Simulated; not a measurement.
# The hydrogen interstitial H_i (antibonding, by C) in SiC (F-43m) at charge −1, part 2 of 2

Aim: the structure, spin and electronic states of H_i (antibonding, by C) in SiC (F-43m) with charge −1. The model is a cell of 54 host atoms with 1 H put in.

Plane-wave PAW DFT, r2SCAN; relaxation and single points of a defect supercell at fixed charge in a uniform background.

So far: Set-up; Relaxation, r2SCAN.

### 3. Single point on the relaxed structure

Level of this step: plane-wave PAW DFT, r2SCAN; single point of a charged defect supercell on the structure relaxed with r2SCAN; PAW set soft_1.

This run also reports how far each state near the gap is spread.

The input, qm1.point/input.yaml:

```yaml
crystal:
  checkpoint: "../qm1.relax.run"
  host: checkpoint
total_charge: -1
basis:
  ecutwfc: 500
  xc_grid: 2
hamiltonian:
  xc: r2scan
  pseudopotentials: { kind: paw, paw: { folder: soft_1 } }
kpoints:
  mp_grid: { grid: [2, 2, 2], shift: [0.5, 0.5, 0.5] }
scf:
  occupations: { method: fixed }
  max_iter: 60
output:
  forces: true
  eigenvalues: true
  charged_corrections:
    epsilon: 7.06
    static_epsilon: 10.43
    defect_position: [0.465256, 0.465256, 0.2709]
  eigenstates: { localisation: true }
  populations: true
  band_densities: [{ bands: [v1, v1] }, { bands: [c1, c1] }]
  write_density: true
  write_potential: true
  volumetric_format: npy
checkpoint:
  read: "../qm1.relax.run"
  write: "../qm1.point.run"
  compress: false
  write_wavefunctions: false
  write_every: 100000
```

Command:

```bash
$ dft run input.yaml --threads 4 --pin off --max-ram 7536MiB --backend cpu --events-out ev --progress --plain --runs-dir out
```

Numbers of over 12 decimals in the logs are rounded to 6 here.

Output:

```text
[...]
crystal.checkpoint: the structure is that of <dir>, a `relax` run, at its step 19: its result, under r2scan at a charge of -1 e; 55 atoms read, 0 with a starting moment; crystal.structure_sha256 for this input is
[...]
Crystal: 55 atoms, lattice volume = 558.142 Å³
Basis set: ecut = 500 eV, 14163 PW (Γ), exchange–correlation on 144×144×144 points (8 copies of the dense FFT grid, shifted against one another)
Bands: 164, of which v1, the nominal top of the filled ones, is band 109 counted from 1 (108 counted from 0)
Symmetry: 1 space group operations
[...]
k-points: 4 of 8 (time reversal used)
[...]
SCF iter   1: F=—  HF=-24068.972436 eV  |F-HF|=—  |Δ(HF+E_count)|=         —  Δρ=1.32e-6  dr2=6.95e-9  dr2_τ=1.32e-10  ethr=1.01e-11  ⟨swp⟩=3.0  Hψ=1535  notcnv=0
[...]
SCF iter   2: F=-24068.972436 eV  HF=-24068.972436 eV  |F-HF|=2.98e-9  |Δ(HF+E_count)|=   4.81e-9  Δρ=8.56e-7  dr2=2.91e-9  dr2_τ=5.52e-11  ethr=3.19e-12  ⟨swp⟩=7.0  Hψ=3156  notcnv=0
SCF 1 converged in 2 iterations: F = -24068.972436 eV  dr2 = 2.91e-9
[...]
SCF converged after 2 iterations
Free energy (F): -24068.972436 eV
[...]
Internal energy: -24068.972436 eV  (E = F + TS)
E sigma→0 (E₀):  -24068.972436 eV
Fermi energy:    9.721582 eV
[...]
--- Forces (eV/Å), atoms counted from 1 ---
  atom   1  Si    -0.00736753    -0.00501432     0.00209067
  atom   2  C      0.00412313     0.00235270    -0.00193424
  [... 23 atoms left out ...]
  atom  26  C      0.00310674     0.00385423     0.00826206
  atom  27  Si    -0.00107593     0.00047492    -0.00873329
  atom  28  C      0.01422486     0.01001689     0.00294828
  [... 2 atoms left out ...]
  atom  31  Si     0.00637125    -0.00495345     0.00116007
  atom  32  C      0.01157434    -0.00267970     0.01123630
  atom  33  Si    -0.00880607     0.00846055     0.00808278
  [... 10 atoms left out ...]
  atom  44  C      0.00233436     0.00965245     0.00947301
  atom  45  Si     0.00683062    -0.00639284     0.00538585
  [... 3 atoms left out ...]
  atom  49  Si     0.00675628     0.00600845    -0.00070554
  [... 5 atoms left out ...]
  atom  55  H     -0.00765931    -0.00303009    -0.00280700
  max |Σ_I F_I| component: 1.39e-2 eV/Å
--- Charged-cell corrections in eV (Makov–Payne, q = -1.000 e, ε = 7.060 of the electrons, 10.430 with the ions) ---
[...]
E_corr1          = +0.357746  (monopole, q²α_M/2εL)
  F Makov-Payne    = n/a  (the rows are of the electrons' constant alone; dft place-levels tells what screens the charge)
[...]
--- Band table (eV) ---
[...]
[... further k-points left out ...]
--- Löwdin populations: 55 sites ---
  site symbol       q [e]
     0     Si      2.9601
     1      C      4.9821
  [... 23 atoms left out ...]
    25      C      4.9837
    26     Si      2.9544
    27      C      4.9861
  [... 2 atoms left out ...]
    30     Si      2.9545
    31      C      4.9860
    32     Si      2.9645
  [... 10 atoms left out ...]
    43      C      4.9861
    44     Si      2.9645
  [... 3 atoms left out ...]
    48     Si      2.9645
  [... 5 atoms left out ...]
    54      H      1.2237
  spilling = 0.010487 (of n_electrons = 218.000000)
--- Band densities, each state counted as filled ---
  window                                       electrons  max residual (eV)  cut levels
  bands: [v1, v1]                               2.000000             1.7e-9           0
  bands: [c1, c1]                               2.000000             3.3e-4           1
```

It took 19 s on 4 threads of Arm Neoverse V2, shared host; peak memory 2.3 GiB.

States next to the filling edge at the first k-point, on the run's own zero (eigenstates.tsv). The participation number counts the atoms that a state is spread over, of 55; bands count from 0.

| spin | band | energy (eV) | occupation | participation | largest share on | share |
| --- | --- | --- | --- | --- | --- | --- |
| both | 103 | 8.650 | 2.00 | 31.6 | C52 | 0.09 |
| both | 104 | 8.770 | 2.00 | 40.3 | C16 | 0.05 |
| both | 105 | 8.771 | 2.00 | 40.3 | C40 | 0.05 |
| both | 106 | 9.309 | 2.00 | 37.8 | C16 | 0.05 |
| both | 107 | 9.309 | 2.00 | 37.8 | C40 | 0.06 |
| both | 108 | 9.344 | 2.00 | 10.0 | H55 | 0.28 |
| both | 109 | 12.248 | 0.00 | 50.5 | Si1 | 0.03 |
| both | 110 | 12.248 | 0.00 | 50.5 | Si11 | 0.03 |
| both | 111 | 12.498 | 0.00 | 45.6 | Si25 | 0.04 |
| both | 112 | 12.999 | 0.00 | 51.6 | Si27 | 0.03 |
| both | 113 | 12.999 | 0.00 | 51.6 | Si15 | 0.03 |

Under r2SCAN at the first k-point of a 2×2×2 shifted mesh, the highest filled state is spread over 10 of 55 atoms, and the lowest empty one, 2.90 eV above it, is spread over 50 of 55 atoms.

Valence electrons by atom (Löwdin), nearest atoms first, with the excess over far atoms of the same element, which can also hold differences between inequivalent host sites (the log counts sites from 0):

| atom | distance from the centre (Å) | electrons | excess |
| --- | --- | --- | --- |
| C28 | 1.14 | 4.986 | 0.004 |
| H55 | 1.75 | 1.224 | - |
| Si33 | 1.78 | 2.965 | 0.004 |
| Si45 | 1.80 | 2.965 | 0.004 |
| Si27 | 1.88 | 2.954 | -0.006 |
| C32 | 2.29 | 4.986 | 0.004 |
| C26 | 2.29 | 4.984 | 0.001 |
| C44 | 2.30 | 4.986 | 0.004 |

Smooth density of the highest filled band in the ac plane at fractional y = 0.465, through the centre, with atoms of C within 0.45 Å of it.

Ten steps, logarithmic in the rise over the least value, from '0' (0.000 Å⁻³) to '9' (0.067 Å⁻³), each cell a mean:
```
00000112110000011012221111
10000112210000012112232222
21000011111000012221122222
32100000110000002332111122
43100000011000001244200012
33211000123210011124310001
11232210134431012333211111
11333221124431012344211111
11122221101221001233211111
11011221100000011111110111
11001122122111122111100011
11100222134432234322210001
11211122246642235653321112
32332122258863125897332113
43343211159973443699731123
33233321137874687468852112
22112221024653699845653112
11100111012332489862343101
00000000000121146652122100
11000000111011122333222101
33100000133201235787542102
44310000024420135899853102
34311110013431013578753101
12211111101221001233332100
```
Columns run along a (9.2 Å), rows up along c (9.2 Å). Atoms in or near the plane, at fractional coordinates: C at (0.08, 0.08), C at (0.08, 0.42), C at (0.08, 0.75), C at (0.42, 0.08), C at (0.41, 0.42), C at (0.42, 0.75), C at (0.75, 0.08), C at (0.75, 0.42), C at (0.75, 0.75).

Smooth density of the lowest empty band in the ac plane at fractional y = 0.465, through the centre, with atoms of C within 0.45 Å of it.

Ten steps, logarithmic in the rise over the least value, from '_' (0.01 × 1e-2 Å⁻³) to '@' (1.13 × 1e-2 Å⁻³), each cell a mean:
```
%%**====**%%@@@@@@%%**++**##%%@@@@%%##++++**##%%@@@@
%%**==..==**%%@@@@%%**----++##%%@@%%##++--==**##%%@@
##**==....==**%%%%%%**--..--++##%%%%##++--::--++##%%
##**==..__..==**####**==..::--==**##**++--....--++**
####**--______--**##%%**==::::::==######++::....::++
##%%%%**==----==++##%%%%**++==--==##%%%%##++====--==
**%%%%%%**************######********%%%%%%##**##****
##**########%%%%%%##**++####%%%%%%##**########%%%%%%
%%**++++**##%%@@%%##**--==**%%@@@@%%**++==**##%%@@@@
%%##==..--**%%%%@@%%**--..++##%%@@%%##++..--**%%@@@@
%%##==....==**##%%##**--..::++**%%%%##++::::==**##%%
####++::__::==**####++::__..::==++####**--::::==++##
##%%##==::::::==**##**++::......==**##**++--::..--++
##%%%%##========++##%%%%**--..::++%%@@%%##++====--==
##%%%%%%****##****##@@@@%%**====++##@@@@##****##**++
**##########%%%%%%####@@%%**++******%%%%##**##%%%%##
##**++++**##%%@@@@##**********####**++**++++**%%@@@@
%%**--::==**%%@@@@%%**======++**####++--::::++##%%@@
%%##==::::++##%%%%%%**==--======****++::....--++##%%
####++--..::==**####**==----====++****==......--++##
######==::__..==**##**==------==**%%@@##==........==
++##%%##++==--==**##**++==++++==++%%@@@@##==--======
****%%%%##********####****######**##%%%%##**********
##****####%%%%%%%%########%%%%%%%%##******####%%%%%%
```
Columns run along a (9.2 Å), rows up along c (9.2 Å). Atoms in or near the plane, at fractional coordinates: C at (0.08, 0.08), C at (0.08, 0.42), C at (0.08, 0.75), C at (0.42, 0.08), C at (0.41, 0.42), C at (0.42, 0.75), C at (0.75, 0.08), C at (0.75, 0.42), C at (0.75, 0.75).

Valence density in the ac plane at fractional y = 0.465, through the centre, with atoms of C within 0.45 Å of it. It is the smooth field of the valence electrons, not physical close to the nuclei.

Values in e/Å³, 13 rows by 16 columns, each cell a mean:
```
0.3 0.3 0.3 0.3 0.2 0.2 0.3 0.4 0.3 0.2 0.2 0.3 0.4 0.3 0.2 0.2
0.3 0.2 0.1 0.1 0.2 0.3 0.2 0.1 0.1 0.2 0.3 0.3 0.1 0.1 0.1 0.3
1.0 0.7 0.2 0.1 0.3 0.8 0.9 0.3 0.1 0.2 0.6 1.0 0.5 0.1 0.1 0.4
1.1 1.5 0.7 0.2 0.3 0.8 1.5 1.0 0.3 0.2 0.5 1.4 1.3 0.5 0.2 0.3
0.4 0.6 0.5 0.3 0.2 0.3 0.6 0.6 0.4 0.2 0.3 0.5 0.6 0.5 0.3 0.2
0.3 0.2 0.1 0.1 0.2 0.3 0.2 0.1 0.1 0.2 0.3 0.2 0.1 0.1 0.2 0.3
0.7 0.4 0.1 0.1 0.3 0.7 0.6 0.2 0.1 0.2 0.5 0.7 0.3 0.1 0.1 0.4
1.2 1.4 0.6 0.2 0.3 0.9 1.5 0.8 0.2 0.2 0.6 1.4 1.2 0.4 0.2 0.4
0.6 1.0 0.7 0.3 0.2 0.4 0.8 0.8 0.4 0.3 0.4 0.7 0.9 0.6 0.3 0.3
0.2 0.2 0.2 0.2 0.2 0.2 0.2 0.2 0.2 0.3 0.3 0.3 0.2 0.2 0.2 0.2
0.5 0.3 0.1 0.1 0.2 0.5 0.4 0.1 0.1 0.2 0.4 0.4 0.2 0.1 0.1 0.3
1.2 1.1 0.4 0.1 0.3 0.9 1.3 0.6 0.2 0.2 0.6 1.2 0.8 0.2 0.1 0.4
0.8 1.3 0.8 0.3 0.2 0.6 1.3 1.0 0.4 0.2 0.4 1.1 1.2 0.6 0.2 0.3
```
Columns run along a (9.2 Å), rows up along c (9.2 Å). Atoms in or near the plane, at fractional coordinates: C at (0.08, 0.08), C at (0.08, 0.42), C at (0.08, 0.75), C at (0.42, 0.08), C at (0.41, 0.42), C at (0.42, 0.75), C at (0.75, 0.08), C at (0.75, 0.42), C at (0.75, 0.75).

From the caveats of place-levels on the r2SCAN run of this state at a 2×2×2 shifted mesh, each cut to its opening words:

- charge −1: it parts from the run at its places by a charge that spreads by about 1.6 Å along one vector (1.3 Å or more is wide), by its potential at epsilon 7.06, taken [...]

### 4. What came out

* charge: −1
* total moment: none, the run has no spin polarisation
* energy gained in the first finished relaxation of this state as set up: 4.20 eV, from the start as set up
* largest displacement from the places given at the start: 1.75 Å
* neighbours of H55: Si 1.82, Si 1.82, Si 1.82, Si 1.82, C 2.23, C 2.23, C 2.23, C 2.23, C 2.23, C 2.23 Å
* highest filled state at the first k-point: spread over 10 of 55 atoms
* lowest empty state at the first k-point: 2.90 eV above it, spread over 50 of 55 atoms

At charge −1 the cell relaxes by 4.20 eV from its start (a figure that depends in part on that start) in its first finished relaxation; after the last one (r2SCAN) atoms stand up to 1.75 Å from the places given at the start; at the first k-point the highest filled state is spread over 10 of 55 atoms and the lowest empty one lies 2.90 eV above it. place-levels (r2SCAN) holds charge −1 at 0 μB, and puts (0/−1) at 0.80 eV (with band filling) (no change of the lowest state) above the valence top, with a gap of 1.71 eV. The energy fell by 4.202 eV from the randomly displaced start; against the sites as typed, H55 ends farthest off, by 1.75 Å, once the mean shift is taken out. H55 ends 1.75 Å from where it was put, so the defect's name tells the start alone. Against a neutral run at the same places, place-levels reads the difference in charge as wide (1.62 Å where it is widest against the cell, wide from 1.31 Å); the carrier so read can be that of either run. Keep in mind: r2SCAN makes the gap too small and tends to spread out bound carriers.

[Logs are printed without paths, hosts, clocks, repeated set-up lines and the standing remarks that a program may print on its own settings, such as how far it seeks lower states.]

[Hosts, paths, dates, database ids (printed as entryN), source tags and the programs' standing remarks are cut or masked in the printed files.]

[A defect's name tells the site on which it was built; relaxed atoms can leave that site.]

[For some hosts the program warned that the k-mesh of the response run may be too coarse for force constants and the static dielectric constant; such warnings are not shown here.]
